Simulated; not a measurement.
# The substitutional impurity Cr_Si in SiO2 (P3_121) at charge −1, part 2 of 2

One charge state (−1) of a substitutional impurity in SiO2 (P3_121), run in a cell of 72 host atoms with 1 Si taken out and 1 Cr put in.

Plane-wave PAW DFT, r2SCAN; relaxation and single points of a defect supercell at fixed charge in a uniform background.

So far: Set-up; Relaxing the atoms, r2SCAN.

### Step 3. Single point on the relaxed structure

Level of this step: plane-wave PAW DFT, r2SCAN; single point of a charged defect supercell on the structure relaxed with r2SCAN; PAW set soft_1.

Defect states can disperse in a cell of this size, so the energy is taken again at a 2×2×2 shifted mesh, on the relaxed structure. This run also reports how far each state near the gap is spread, and the spin density at the nuclei.

The sampling is now a 2×2×2 shifted mesh.

File qm1_M1.point/input.yaml:

```yaml
crystal:
  checkpoint: "../qm1_M1.relax.run"
  host: checkpoint
total_charge: -1
basis:
  ecutwfc: 500
  xc_grid: 2
hamiltonian:
  xc: r2scan
  pseudopotentials: { kind: paw, paw: { folder: soft_1 } }
kpoints:
  mp_grid: { grid: [2, 2, 2], shift: [0.5, 0.5, 0.5] }
magnetization:
  spin_polarized: true
  initial_magnetization: 1
  spin_locking: { lock_magnetization: hard }
scf:
  occupations: { method: fermi_dirac, width: 0.01 }
  max_iter: 80
output:
  forces: true
  eigenvalues: true
  charged_corrections:
    epsilon: [2.49, 2.49, 2.52]
    static_epsilon: [4.64, 4.64, 4.86]
    defect_position: [0.265514, 0.265514, 0.5]
  eigenstates: { localisation: true }
  populations: true
  efg: {}
checkpoint:
  read: "../qm1_M1.relax.run"
  write: "../qm1_M1.point.run"
  compress: false
  write_wavefunctions: false
  write_every: 100000
```

Command:

```
> dft run input.yaml --threads 4 --pin off --max-ram 15073MiB --backend cpu --events-out ev --progress --plain --runs-dir out
```

Numbers of over 12 decimals in the logs are rounded to 6 here.

What it wrote:

```text
[...]
crystal.checkpoint: the structure is that of <dir>, a `relax` run, at its step 13: its result, under r2scan at a charge of -1 e; 72 atoms read, 1 with a starting moment; crystal.structure_sha256 for this input is
[...]
Crystal: 72 atoms, lattice volume = 908.797 Å³
Basis set: ecut = 500 eV, 23025 PW (Γ), exchange–correlation on 144×144×160 points (8 copies of the dense FFT grid, shifted against one another)
Bands: 270, of which v1, the nominal top of the filled ones, is band 198 counted from 1 (197 counted from 0)
Symmetry: 1 space group operations
[...]
k-points: 4 of 8 (time reversal used)
[...]
Stability of the state it starts from, as read at its close in the collinear treatment: not read, because the mixer in use, unlike msr1, does not test its closes by its own steps (another_mixer); its run was given moments
Starting moments: Σ|m| = 1 μB on 1 of 72 sites; this step starts from the density that it was given
[...]
SCF iter   5: F=-45455.406523 eV  HF=-45455.406523 eV  |F-HF|=3.36e-8  |Δ(HF+E_count)|=   8.21e-8  Δρ=1.40e-6 (↑1.32e-6 ↓1.40e-6)  dr2=4.79e-8  dr2_τ=4.39e-10  dr2_m=7.15e-10  M=1.000 μB ∫|m|=1.715 μB  ethr=2.53e-11  ⟨swp⟩=7.8  Hψ=7854  notcnv=0
SCF 1 converged in 5 iterations: F = -45455.406523 eV  dr2 = 4.79e-8
[...]
this state was not tested for a lower state beside it, because the mixer in use, unlike msr1, does not test its closes by its own steps (another_mixer; see scf.mixing.algorithm and scf.lower_state_search)
SCF converged after 5 iterations
Magnetization: 1.0000 μB (198.0000 up, 197.0000 down)
Absolute magnetization: 1.9687 μB (∫|ρ↑−ρ↓|, with the PAW one-centre terms)
[...]
Per-site moments (μB) at R_I (Å): [(-6.878413358551723e-6, 0.665356), (-0.000525881, 0.655291), (2.3437258380048805e-5, 0.664220), [... 69 left out ...]
Free energy (F): -45455.406523 eV
[...]
Internal energy: -45455.406523 eV  (E = F + TS)
E sigma→0 (E₀):  -45455.406523 eV
Fermi energy:    7.263791 (↑ 6.827137, ↓ 7.414558) eV
[...]
--- Forces (eV/Å), atoms counted from 1 ---
  atom   1  Si    -0.00283986     0.00003673    -0.00186832
  atom   2  Si    -0.00755952    -0.00286277    -0.00253394
  [... 1 atom left out ...]
  atom   4  O      0.00760776    -0.00067366     0.00981251
  [... 4 atoms left out ...]
  atom   9  O      0.01146440     0.00189478    -0.00568952
  atom  10  Cr    -0.00867573    -0.01008001     0.01181245
  [... 1 atom left out ...]
  atom  12  Si     0.00433853    -0.00856388     0.00599906
  [... 1 atom left out ...]
  atom  14  O     -0.01359777     0.00277767     0.00874195
  [... 1 atom left out ...]
  atom  16  O     -0.00643378     0.00878030    -0.01031682
  [... 13 atoms left out ...]
  atom  30  Si     0.01259721    -0.00920292    -0.01258325
  [... 1 atom left out ...]
  atom  32  O      0.00090682    -0.00562824    -0.00814457
  [... 5 atoms left out ...]
  atom  38  Si     0.00379864    -0.00713674     0.00352381
  [... 34 atoms left out ...]
  max |Σ_I F_I| component: 1.49e-3 eV/Å
--- PAW observables at the nuclei: V_zz in 10²¹ V/m², potentials from the cell's mean, atoms counted from 1 ---
  [... 2 lines on atoms farther from the defect left out ...]
  atom   2  Si V_zz =    -2.921184   η = 0.1653   by run symmetry: allowed
            electrostatic potential = -1354.706928 V   contact ρ = 12845.874104 e/Å³   contact ρ_s (e/Å³): all electrons -0.047873, valence -0.047401
  [... 2 lines on atoms farther from the defect left out ...]
  atom   4  O  V_zz =    +5.847528   η = 0.4107   by run symmetry: allowed
[...]
atom   9  O  V_zz =    +5.588923   η = 0.3736   by run symmetry: allowed
[...]
atom  10  Cr V_zz =    +4.250090   η = 0.7814   by run symmetry: allowed
[...]
atom  12  Si V_zz =    -2.562635   η = 0.1530   by run symmetry: allowed
[...]
atom  14  O  V_zz =    +5.156040   η = 0.4930   by run symmetry: allowed
[...]
atom  16  O  V_zz =    +5.823640   η = 0.3889   by run symmetry: allowed
[...]
atom  30  Si V_zz =    -2.378769   η = 0.4464   by run symmetry: allowed
[...]
atom  32  O  V_zz =    +9.092257   η = 0.1768   by run symmetry: allowed
[...]
atom  38  Si V_zz =    -2.675099   η = 0.4114   by run symmetry: allowed
[...]
F Makov-Payne    = n/a  (the rows are of the electrons' constant alone; dft place-levels tells what screens the charge)
[...]
--- Band table (eV; the first three rows and the last of 8) ---
[...]
[... further k-points left out ...]
--- Löwdin populations: 72 sites ---
  site symbol       q [e]    m [muB]
     0     Si      2.2039    -0.0000
     1     Si      2.2536     0.0015
  [... 1 atom left out ...]
     3      O      6.8002    -0.0246
  [... 4 atoms left out ...]
     8      O      6.8127    -0.0150
     9     Cr     12.6380     0.8971
  [... 1 atom left out ...]
    11     Si      2.2486     0.0064
  [... 1 atom left out ...]
    13      O      6.8100     0.0346
  [... 1 atom left out ...]
    15      O      6.7940     0.0629
  [... 13 atoms left out ...]
    29     Si      2.2468     0.0044
  [... 1 atom left out ...]
    31      O      6.7962     0.0002
  [... 5 atoms left out ...]
    37     Si      2.2464     0.0040
  [... 34 atoms left out ...]
  spilling = 0.013234 (of n_electrons = 395.000000)
```

Wall time 3.2 min (4 threads of Arm Neoverse V2, shared host); peak memory 6.3 GiB.

Under r2SCAN at a 2×2×2 shifted mesh the largest force component on this structure is 0.02 eV/Å.

States next to the filling edge at the first k-point, on the run's own zero (eigenstates.tsv). The participation number counts the atoms that a state is spread over, of 72; bands count from 0.

```
spin  band  energy (eV)  occupation  participation  largest share on  share
down   191        2.087        1.00           17.0                O4   0.14
down   192        2.107        1.00           17.9               O14   0.13
down   193        2.394        1.00            7.3               O14   0.26
down   194        2.418        1.00            6.0                O9   0.33
down   195        2.648        1.00            6.1                O4   0.28
down   196        6.628        1.00            1.6              Cr10   0.77
down   197        8.200        0.00            1.8              Cr10   0.74
down   198        8.410        0.00            1.6              Cr10   0.80
down   199        8.762        0.00            1.6              Cr10   0.80
down   200        8.854        0.00            1.8              Cr10   0.75
down   201        9.527        0.00           65.9               O67   0.02
  up   192        2.088        1.00           17.0               O14   0.13
  up   193        2.333        1.00            9.1                O9   0.19
  up   194        2.389        1.00            6.0                O9   0.34
  up   195        2.599        1.00            6.4                O4   0.27
  up   196        5.519        1.00            1.8              Cr10   0.73
  up   197        5.755        1.00            1.8              Cr10   0.75
  up   198        7.899        0.00            1.8              Cr10   0.73
  up   199        8.240        0.00            1.8              Cr10   0.73
  up   200        8.532        0.00            1.6              Cr10   0.78
  up   201        9.522        0.00           65.8               O67   0.02
  up   202       10.246        0.00           56.5               O49   0.04
```

Under r2SCAN at the first k-point of a 2×2×2 shifted mesh, the highest filled state is spin down, spread over 2 of 72 atoms, and the lowest empty one, 1.27 eV above it, is spin up, spread over 2 of 72 atoms.

Valence electrons by atom (Löwdin), nearest atoms first, with the excess over far atoms of the same element, which can also hold differences between inequivalent host sites (the log counts sites from 0):

```
atom  distance from the centre (Å)  electrons  excess
Cr10                          0.11     12.638       -
  O4                          1.78      6.800   0.004
 O16                          1.79      6.794  -0.002
  O9                          1.88      6.813   0.017
 O14                          1.93      6.810   0.014
 Si2                          3.03      2.254   0.048
Si12                          3.04      2.249   0.043
Si38                          3.19      2.246   0.040
```

The largest moments in the atoms' spheres: Cr10 0.77, O16 0.05, O14 0.03, O4 -0.02, O9 -0.01, Si30 0.00 μB.

Contact couplings A = (2/3) μ0 ge μB gN μN ρs / (2S h), for each element's most abundant magnetic isotope:

```
atom  isotope  distance from the centre (Å)  contact spin density (e/Å³)  A (MHz)
Si38     29Si                          3.19                       -0.276     36.3
  O9      17O                          1.88                       -0.403     36.2
Cr10     53Cr                          0.11                       -0.822     30.8
Si30     29Si                          3.22                        0.198    -26.1
Si12     29Si                          3.04                        0.105    -13.8
 O14      17O                          1.93                        0.128    -11.5
 Si2     29Si                          3.03                      -0.0479      6.3
 O42      17O                          4.13                      -0.0395      3.6
 O35      17O                          4.15                       0.0322     -2.9
 O16      17O                          1.79                       0.0305     -2.7
```

### Step 4. Summary of results

```yaml
charge: −1
total_moment: 1.00 μB, locked in the input
energy_over_the_lowest_state_of_this_charge_uncorrected: 0.92 eV
energy_gained_in_the_first_finished_relaxation_of_this_state_as_set_up: 7.17 eV, from the randomly displaced start
largest_displacement_from_the_ideal_sites: 0.35 Å
neighbours_of_cr10: O 1.83, O 1.83, O 1.85, O 1.86, Si 3.08, Si 3.08 Å
move_of_cr10_off_its_site: 0.11 Å
highest_filled_state_at_the_first_k_point: spin down, spread over 2 of 72 atoms
lowest_empty_state_at_the_first_k_point: 1.27 eV above it, spin up, spread over 2 of 72 atoms
largest_moment_in_an_atom_s_sphere: 0.77 μB on Cr10
largest_contact_hyperfine_coupling: 36 MHz (29Si, Si38)
```

**Reading.** At charge −1 the cell relaxes by 7.17 eV from its start (a figure that depends in part on that start) in its first finished relaxation; after the last one (r2SCAN) atoms stand up to 0.35 Å from the ideal sites; at the first k-point the highest filled state is spread over 2 of 72 atoms and the lowest empty one lies 1.27 eV above it. Another run of this charge, with another spin or start, lies 0.92 eV lower under r2SCAN at a 2×2×2 shifted mesh, so this is not the ground state. The energy fell by 7.169 eV from the randomly displaced start; against the sites as typed, O4 ends farthest off, by 0.35 Å, once the mean shift is taken out. What this leaves open: r2SCAN makes the gap too small and tends to spread out bound carriers.

[Logs are printed without paths, hosts, clocks, repeated set-up lines and the standing remarks that a program may print on its own settings, such as how far it seeks lower states.]

[Hosts, paths, dates, database ids (printed as entryN), source tags and the programs' standing remarks are cut or masked in the printed files.]

[A defect's name tells the site on which it was built; relaxed atoms can leave that site.]

[For some hosts the program warned that the k-mesh of the response run may be too coarse for force constants and the static dielectric constant; such warnings are not shown here.]
